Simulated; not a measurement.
# NbSeS: decay constant κ against energy, fitted and tested on a withheld row

System: NbSeS, 2 Se, 2 Nb and 2 S in the cell, space group P-3m1. Built on the (0 0 1) plane. Cell as run: a = 3.436, b = 3.436, c = 12.949 Å, angles 90.0, 90.0, 120.0°, 6 atoms. From the study “NbSeS (P-3m1): ballistic conductance”.

Method: plane-wave DFT, PBEsol, PAW files; ballistic transport by layer matching (Landauer), zero bias. Settings shared by all rows: cutoff 420 eV, 13×13×3 k-mesh, smearing width 0.05 eV, plane (0, 0, 1) Miller indices of the conventional cell, current along its normal, least span asked of the mesh across the current 70 Å. The cell is a database's computed structure, not relaxed again here; the phase may never have been made.

Slowest decaying state at some of the energies solved, at one transverse wavevector; energies from the Fermi level. k parallel (0, 0); listed up to 1.391795 Å⁻¹.

Computed values, one withheld:

```
energy (eV)  decay constant κ (Å⁻¹)
     -0.234                 0.03953
     -0.162                 0.05755
     -0.126                 0.06377
     -0.054                       ?
     -0.018                 0.07634
      0.054                 0.08102
       0.09                 0.08241
      0.162                 0.08336
      0.198                 0.08288
       0.27                 0.07982
```

**Question.** What decay constant κ should the row at energy = -0.054 eV hold? Fit a suitable law to the other rows.

**Law.** In the two-band (Franz) model the evanescent state joins a valence and a conduction edge, with κ² ∝ (E − E_v)(E_c − E), a parabola in energy. In symbols, κ² = c0 + c1 E + c2 E², with decay constant κ in Å⁻¹.

**Fit.** Least squares on 9 rows gives c0 = 0.0060676, c1 = 0.0110283 and c2 = -0.0360125.

```
energy (eV)       κ²  computed       fit  computed − fit
     -0.234  0.00156   0.03953  0.038924        0.000606
     -0.162  0.00331   0.05755  0.057757       -0.000207
     -0.126  0.00407   0.06377  0.064080       -0.000310
     -0.018  0.00583   0.07634  0.076534       -0.000194
      0.054  0.00656   0.08102  0.080982        0.000038
       0.09  0.00679   0.08241  0.082271        0.000139
      0.162  0.00695   0.08336  0.083121        0.000239
      0.198  0.00687   0.08288  0.082700        0.000180
       0.27  0.00637   0.07982  0.080124       -0.000304
```

The parabola vanishes at -0.285 and 0.591 eV, the two band edges that this loop joins in the model, and peaks at 0.153 eV with κ = 0.0831 Å⁻¹.

**Prediction.** At energy = -0.054 eV, the fit gives κ² = 0.00537, so the law predicts 0.073260 Å⁻¹. The computed value is 0.07298 Å⁻¹, 0.000280 below the prediction (0.4 % of it). The row lies between fitted rows, so this is an interpolation.

Run time: 3.9 min on 2 threads of Intel Xeon Platinum 8259CL at 2.50GHz (Skylake/Cascade Lake), shared host (SCF and transmission, PBEsol, NbSeS, 6 atoms, k-mesh 13×13×3, cutoff 420 eV).

[Logs are printed without paths, hosts, clocks, repeated set-up lines and the standing remarks that a program may print on its own settings, such as how far it seeks lower states.]

[Hosts, paths, dates, database ids (printed as entryN), source tags and the programs' standing remarks are cut or masked in the printed files.]
